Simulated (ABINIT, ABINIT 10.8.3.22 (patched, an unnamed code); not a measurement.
**BeTe (F-43m): G0W0 with ABINIT, start to end**

How does a plane-wave GW calculation on BeTe (F-43m) run from the first input to the gap?

Method: LDA and many-body steps on it, plane waves, in ABINIT 10.8.3.22 (patched build).

This is a report of a sequence of runs, with most program output left out.

The database entry behind the starting cell differs from later determinations by our own check (an axis about 1.5 % short against later determinations), so it need not match the best structure at ambient conditions.

## (1) The starting structure

The structure is cubic, space group F-43m (No. 216). Conventional cell: a = 5.540 Å, b = 5.540 Å, c = 5.540 Å, α = 90.00°, β = 90.00°, γ = 90.00°. Be has 4 Te at 2.40 Å nearest. Nearest to Te lie 4 Be at 2.40 Å. Farther neighbours and most contacts between anions are not listed.

As a file:

```cif
data_structure
_symmetry_space_group_name_H-M 'F-43m'
_symmetry_Int_Tables_number 216
_cell_length_a 5.5400
_cell_length_b 5.5400
_cell_length_c 5.5400
_cell_angle_alpha 90.000
_cell_angle_beta 90.000
_cell_angle_gamma 90.000
_cell_volume 170.03
loop_
_atom_site_label
_atom_site_type_symbol
_atom_site_symmetry_multiplicity
_atom_site_Wyckoff_symbol
_atom_site_fract_x
_atom_site_fract_y
_atom_site_fract_z
_atom_site_occupancy
Be1 Be 4 a 0.00000 0.00000 0.00000 1
Te1 Te 4 d 0.25000 0.25000 0.75000 1
```

The cell and positions come from the Crystallography Open Database and are kept as given unless a step says otherwise. Spin-orbit coupling is left out unless a step names it.

## (2) Ground state

This step: ABINIT 10.8.3.22 (patched build); DFT, LDA, plane waves, norm-conserving pseudopotentials.

The ground-state density comes first.

File run.abi:

```
acell 3*1.0 Angstrom
rprim 
  0.000000000000 2.770000000000 2.770000000000
  2.770000000000 0.000000000000 2.770000000000
  2.770000000000 2.770000000000 -0.000000000000
ntypat 2
znucl 4 52
natom 2
typat 1 2
xred 
  0.000000000000 0.000000000000 0.000000000000
  0.250000000000 0.250000000000 0.250000000000
pp_dirpath "pseudos"
pseudos "Be.upf, Te.upf"
ecut 38
ngkpt 6 6 6
nshiftk 1
shiftk 0 0 0
kptopt 1
chksymbreak 0
nband 15
occopt 1
tolvrs 1e-10
nstep 60
prtwf 0
optforces 0
optstress 0
indata_prefix "in"
outdata_prefix "out"
tmpdata_prefix "tmp"
```

Command:

```console
$ abinit run.abi > log
```

Run time: 24 s. Hardware: 1 MPI rank of Arm Neoverse V1, shared host; peak memory 0.08 GiB.

This step gave:

```yaml
total_energy: -3224.2263 eV
gap: 1.775 eV
k_of_the_valence_top: 0, 0, 0
k_of_the_conduction_bottom: 0.5, 0.5, 0
least_direct_gap: 3.600 eV
```

The gap is indirect, with the least direct gap 1.83 eV higher.

## (3) Bands along the symmetry lines

Levels along a band path, at the cheap level, show where the edges lie and whether the meshes to come will hold them.

File run.abi:

```
acell 3*1.0 Angstrom
rprim 
  0.000000000000 2.770000000000 2.770000000000
  2.770000000000 0.000000000000 2.770000000000
  2.770000000000 2.770000000000 -0.000000000000
ntypat 2
znucl 4 52
natom 2
typat 1 2
xred 
  0.000000000000 0.000000000000 0.000000000000
  0.250000000000 0.250000000000 0.250000000000
pp_dirpath "pseudos"
pseudos "Be.upf, Te.upf"
ecut 38
iscf -2
irdden 1
kptopt 0
nkpt 50
kpt 
  0.00000000 0.00000000 0.00000000
  -0.06250000 -0.06250000 0.00000000
  -0.12500000 -0.12500000 0.00000000
  -0.18750000 -0.18750000 0.00000000
  -0.25000000 -0.25000000 0.00000000
  -0.31250000 -0.31250000 0.00000000
  -0.37500000 -0.37500000 0.00000000
  -0.43750000 -0.43750000 0.00000000
  -0.50000000 -0.50000000 0.00000000
  -0.48437500 -0.48437500 0.03125000
  -0.46875000 -0.46875000 0.06250000
  -0.45312500 -0.45312500 0.09375000
  -0.43750000 -0.43750000 0.12500000
  -0.42187500 -0.42187500 0.15625000
  -0.40625000 -0.40625000 0.18750000
  -0.39062500 -0.39062500 0.21875000
  -0.37500000 -0.37500000 0.25000000
  -0.37500000 0.00000000 0.37500000
  -0.32812500 0.00000000 0.32812500
  -0.28125000 0.00000000 0.28125000
  -0.23437500 0.00000000 0.23437500
  -0.18750000 0.00000000 0.18750000
  -0.14062500 0.00000000 0.14062500
  -0.09375000 0.00000000 0.09375000
  -0.04687500 0.00000000 0.04687500
  0.00000000 0.00000000 0.00000000
  0.00000000 0.00000000 0.06250000
  0.00000000 0.00000000 0.12500000
  0.00000000 0.00000000 0.18750000
  0.00000000 0.00000000 0.25000000
  0.00000000 0.00000000 0.31250000
  0.00000000 0.00000000 0.37500000
  0.00000000 0.00000000 0.43750000
  -0.00000000 -0.00000000 0.50000000
  -0.06250000 -0.03125000 0.46875000
  -0.12500000 -0.06250000 0.43750000
  -0.18750000 -0.09375000 0.40625000
  -0.25000000 -0.12500000 0.37500000
  -0.31250000 -0.15625000 0.34375000
  -0.37500000 -0.18750000 0.31250000
  -0.43750000 -0.21875000 0.28125000
  -0.50000000 -0.25000000 0.25000000
  -0.50000000 -0.28125000 0.21875000
  -0.50000000 -0.31250000 0.18750000
  -0.50000000 -0.34375000 0.15625000
  -0.50000000 -0.37500000 0.12500000
  -0.50000000 -0.40625000 0.09375000
  -0.50000000 -0.43750000 0.06250000
  -0.50000000 -0.46875000 0.03125000
  -0.50000000 -0.50000000 0.00000000
istwfk *1
nband 17
nbdbuf 2
tolwfr 1e-08
nstep 40
prtwf 0
prtvol 0
indata_prefix "in"
outdata_prefix "out"
tmpdata_prefix "tmp"
```

Command:

```console
$ abinit run.abi > log
```

It took 38 s on 1 MPI rank; peak memory 0.1 GiB.

This step gave:

```yaml
gap: 1.775 eV
k_of_the_valence_top: 0, 0, 0
k_of_the_conduction_bottom: -0.5, -0.5, 0
least_direct_gap: 3.600 eV
```

The gap is 1.775 eV, as in the run before at this level.

The electronic bands at the labelled points (eV, zero at the top of the highest filled band):

```
    point  band 7  band 8  band 9  band 10  band 11  band 12  band 13  band 14
        Γ  -12.68    0.00    0.00     0.00     3.60     3.60     3.60     4.06
  halfway  -11.89   -2.99   -1.80    -1.80     2.52     4.41     6.61     6.61
        X  -10.71   -5.33   -2.82    -2.82     1.77     2.63    10.02    10.02
  halfway  -10.70   -5.22   -3.36    -2.70     2.15     3.31     9.38     9.47
        U  -10.73   -4.93   -4.16    -2.38     2.60     5.31     8.10     8.44
jump to K  -10.73   -4.93   -4.16    -2.38     2.60     5.31     8.10     8.44
  halfway  -11.82   -3.69   -2.41    -0.71     4.13     4.71     5.31     6.42
        Γ  -12.68    0.00    0.00     0.00     3.60     3.60     3.60     4.06
  halfway  -12.09   -3.48   -0.72    -0.72     3.42     4.52     4.52     7.24
        L  -11.23   -5.83   -1.20    -1.20     3.21     4.59     4.59     7.77
  halfway  -10.98   -5.38   -3.05    -2.04     4.17     4.47     6.86     7.94
        W  -10.67   -4.72   -3.96    -3.45     5.26     5.52     5.66     6.47
  halfway  -10.69   -5.11   -3.33    -3.16     2.89     3.63     8.48     8.70
        X  -10.71   -5.33   -2.82    -2.82     1.77     2.63    10.02    10.02
```

## (4) Empty states on the mesh, 4×4×4 mesh, 34 bands

The sums over transitions need many empty states on a uniform mesh; this step solves for them.

File run.abi:

```
acell 3*1.0 Angstrom
rprim 
  0.000000000000 2.770000000000 2.770000000000
  2.770000000000 0.000000000000 2.770000000000
  2.770000000000 2.770000000000 -0.000000000000
ntypat 2
znucl 4 52
natom 2
typat 1 2
xred 
  0.000000000000 0.000000000000 0.000000000000
  0.250000000000 0.250000000000 0.250000000000
pp_dirpath "pseudos"
pseudos "Be.upf, Te.upf"
ecut 38
ngkpt 4 4 4
nshiftk 1
shiftk 0 0 0
kptopt 1
chksymbreak 0
iscf -2
irdden 1
istwfk *1
nband 34
nbdbuf 4
tolwfr 1e-09
nstep 60
prtvol 0
indata_prefix "in"
outdata_prefix "out"
tmpdata_prefix "tmp"
```

Command:

```console
$ abinit run.abi > log
```

Elapsed: 15 s, on 1 MPI rank; peak memory 0.07 GiB.

Numbers from this step:

| Property | Result |
| --- | --- |
| gap | 1.775 eV |
| k of the valence top | 0, 0, 0 |
| k of the conduction bottom | 0.5, 0.5, 0 |
| least direct gap | 3.600 eV |
| k points computed | 8 |
| lowest point of the top converged band, above the valence top | 27.35 eV |

On this mesh the gap is 1.775 eV.

## (5) Screening, 4×4×4 mesh, 30 bands, screening to 98 eV

The RPA dielectric matrix is built and inverted for each q.

This step: RPA screening on LDA, plane waves, norm-conserving pseudopotentials.

run.abi, as its differences from that of step 4:

```diff
@@ -20,10 +20,11 @@
 chksymbreak 0
-iscf -2
-irdden 1
 istwfk *1
-nband 34
-nbdbuf 4
-tolwfr 1e-09
-nstep 60
-prtvol 0
+occopt 1
+irdwfk 1
+optdriver 3
+nband 30
+ecuteps 3.6
+inclvkb 2
+awtr 1
+symchi 1
 indata_prefix "in"
```

Command:

```console
$ abinit run.abi > log
```

Run time: 12 s. Hardware: 1 MPI rank; peak memory 0.19 GiB.

Numbers from this step:

* ε∞ with local fields, on this mesh, along the program's q direction: 9.244
* the same without local fields: 10.52
* plasma frequency: 25.47 eV
* plane waves in the screening matrix: 89

Local fields lower ε∞ by 12 %. On a Γ-centred mesh this coarse the value itself is usually too large, while a short band sum pulls it down.

## (6) Self-energy, 4×4×4 mesh, 30 bands, screening to 98 eV

The self-energy is evaluated for the states that the input lists, and the levels follow from it, in one-shot runs by the linearised quasiparticle equation.

This step: G0W0 on LDA, plane waves, norm-conserving pseudopotentials.

run.abi, as its differences from that of step 5:

```diff
@@ -23,8 +23,17 @@
 irdwfk 1
-optdriver 3
+optdriver 4
 nband 30
+gwcalctyp 0
+ecutsigx 38
+symsigma 1
+nkptgw 2
+kptgw 
+  0.0000000000 0.0000000000 0.0000000000
+  0.5000000000 0.5000000000 0.0000000000
+bdgw 
+  8 13
+  9 12
 ecuteps 3.6
-inclvkb 2
-awtr 1
-symchi 1
+irdscr 1
+ppmodel 1
 indata_prefix "in"
```

Command:

```console
$ abinit run.abi > log
```

Elapsed: 4.8 s, on 1 MPI rank; peak memory 0.23 GiB.

This step gave:

```yaml
g0w0_gap_on_the_points_computed: 3.024 eV
starting_gap_on_the_mesh: 1.775 eV
k_of_the_valence_top: 0, 0, 0
k_of_the_conduction_bottom: 0.5, 0.5, 0
z_at_the_valence_top: 0.81
z_at_the_conduction_bottom: 0.819
least_direct_g0w0_gap_on_the_computed_points: 5.187 eV
```

The gap on the mesh goes from 1.77 eV to 3.02 eV, a correction of +1.25 eV.

Limits: finite bands, cutoff and mesh; exchange with frozen shells missing; no spin-orbit coupling; coarse k mesh. v1 is the top filled band, c1 the lowest empty one. Levels before and after the correction, in eV, zero at the valence-band top of each column:

```
           conduction bottom  valence top
Kohn-Sham               1.77         0.00
     G0W0               3.02         0.00
```

```
                       level  energy (eV)
Kohn-Sham            Γ v3-v1        0.000
Kohn-Sham            Γ c1-c3        3.600
Kohn-Sham  (0.5 0.5 0) v2-v1       -2.817
Kohn-Sham     (0.5 0.5 0) c1        1.775
Kohn-Sham     (0.5 0.5 0) c2        2.630
     G0W0            Γ v3-v1        0.000
     G0W0            Γ c1-c3        5.187
     G0W0  (0.5 0.5 0) v2-v1       -2.936
     G0W0     (0.5 0.5 0) c1        3.024
     G0W0     (0.5 0.5 0) c2        4.018
```

## (7) Where the time went

Times are wall times on 1 MPI rank of Arm Neoverse V1, shared host, good to a factor of about two.

```
                          step   time  share  memory (GiB)
                  ground state   24 s   26 %          0.08
bands along the symmetry lines   38 s   41 %           0.1
      empty states on the mesh   15 s   16 %          0.07
                     screening   12 s   13 %          0.19
                   self-energy  4.8 s    5 %          0.23
```

## (8) Outcome

```json
{
  "LDA gap": "1.77 eV, indirect",
  "G0W0 gap on the mesh": "3.02 eV",
  "GW settings": "4×4×4 mesh, 30 bands, screening to 98 eV, Godby-Needs plasmon pole",
  "known limits": "not at the basis limit; exchange with frozen shells missing; no spin-orbit coupling; coarse k mesh"
}
```

**Reading.** G0W0 moves the gap on the mesh from 1.77 eV to 3.02 eV (+1.25 eV), with Z of 0.81 and 0.82 at the edges. Local fields lower the RPA ε∞ on this mesh from 10.52 to 9.24; a Γ-centred mesh this coarse tends to raise both, most where the direct gap is narrow, while a short band sum lowers them. Only 2 of the mesh's irreducible points were corrected, so a valley elsewhere could overtake. The dearest step here is «bands along the symmetry lines». Bands and cutoff are finite, so the gap is not at the basis limit. The miss can reach some tenths of an eV and take either sign; the mesh is an error of its own. In the G0W0 run levels were corrected at 2 k points alone, so a gap called «on the mesh» is the least over those, and an edge elsewhere would be missed. The 4×4×4 mesh is coarse for this cell, which bears on the long-range parts of exchange and screening. The norm-conserving file of at least one element keeps a d shell over frozen s and p shells of the same row. Exchange with those shells is missing from the self-energy, an error of 0.3 to 0.9 eV in cases checked, whose sign depends on which edge lies on those atoms. The many-body steps are scalar-relativistic: spin-orbit coupling is not in them.

[Paths, hosts, dates, memory and timing lines, banners, echoed tables and standing remarks are left out of the program output.]

[Logs are printed without paths, hosts, clocks, repeated set-up lines and the standing remarks that a program may print on its own settings, such as how far it seeks lower states.]

[Runs of the session that timed out or met a known fault of the program may be left out.]

[Hosts, paths, dates, database ids (printed as entryN), source tags and the programs' standing remarks are cut or masked in the printed files.]

[G0W0 gaps are taken among the corrected bands and points alone; a level outside them can change the order at an edge.]

[Where the unnamed code stands beside ABINIT at settings called matched, ABINIT's density can come from a denser mesh and the files from another edition; pairs whose starting gaps differed by over 0.03 eV were left out, so agreement reads better than it is.]
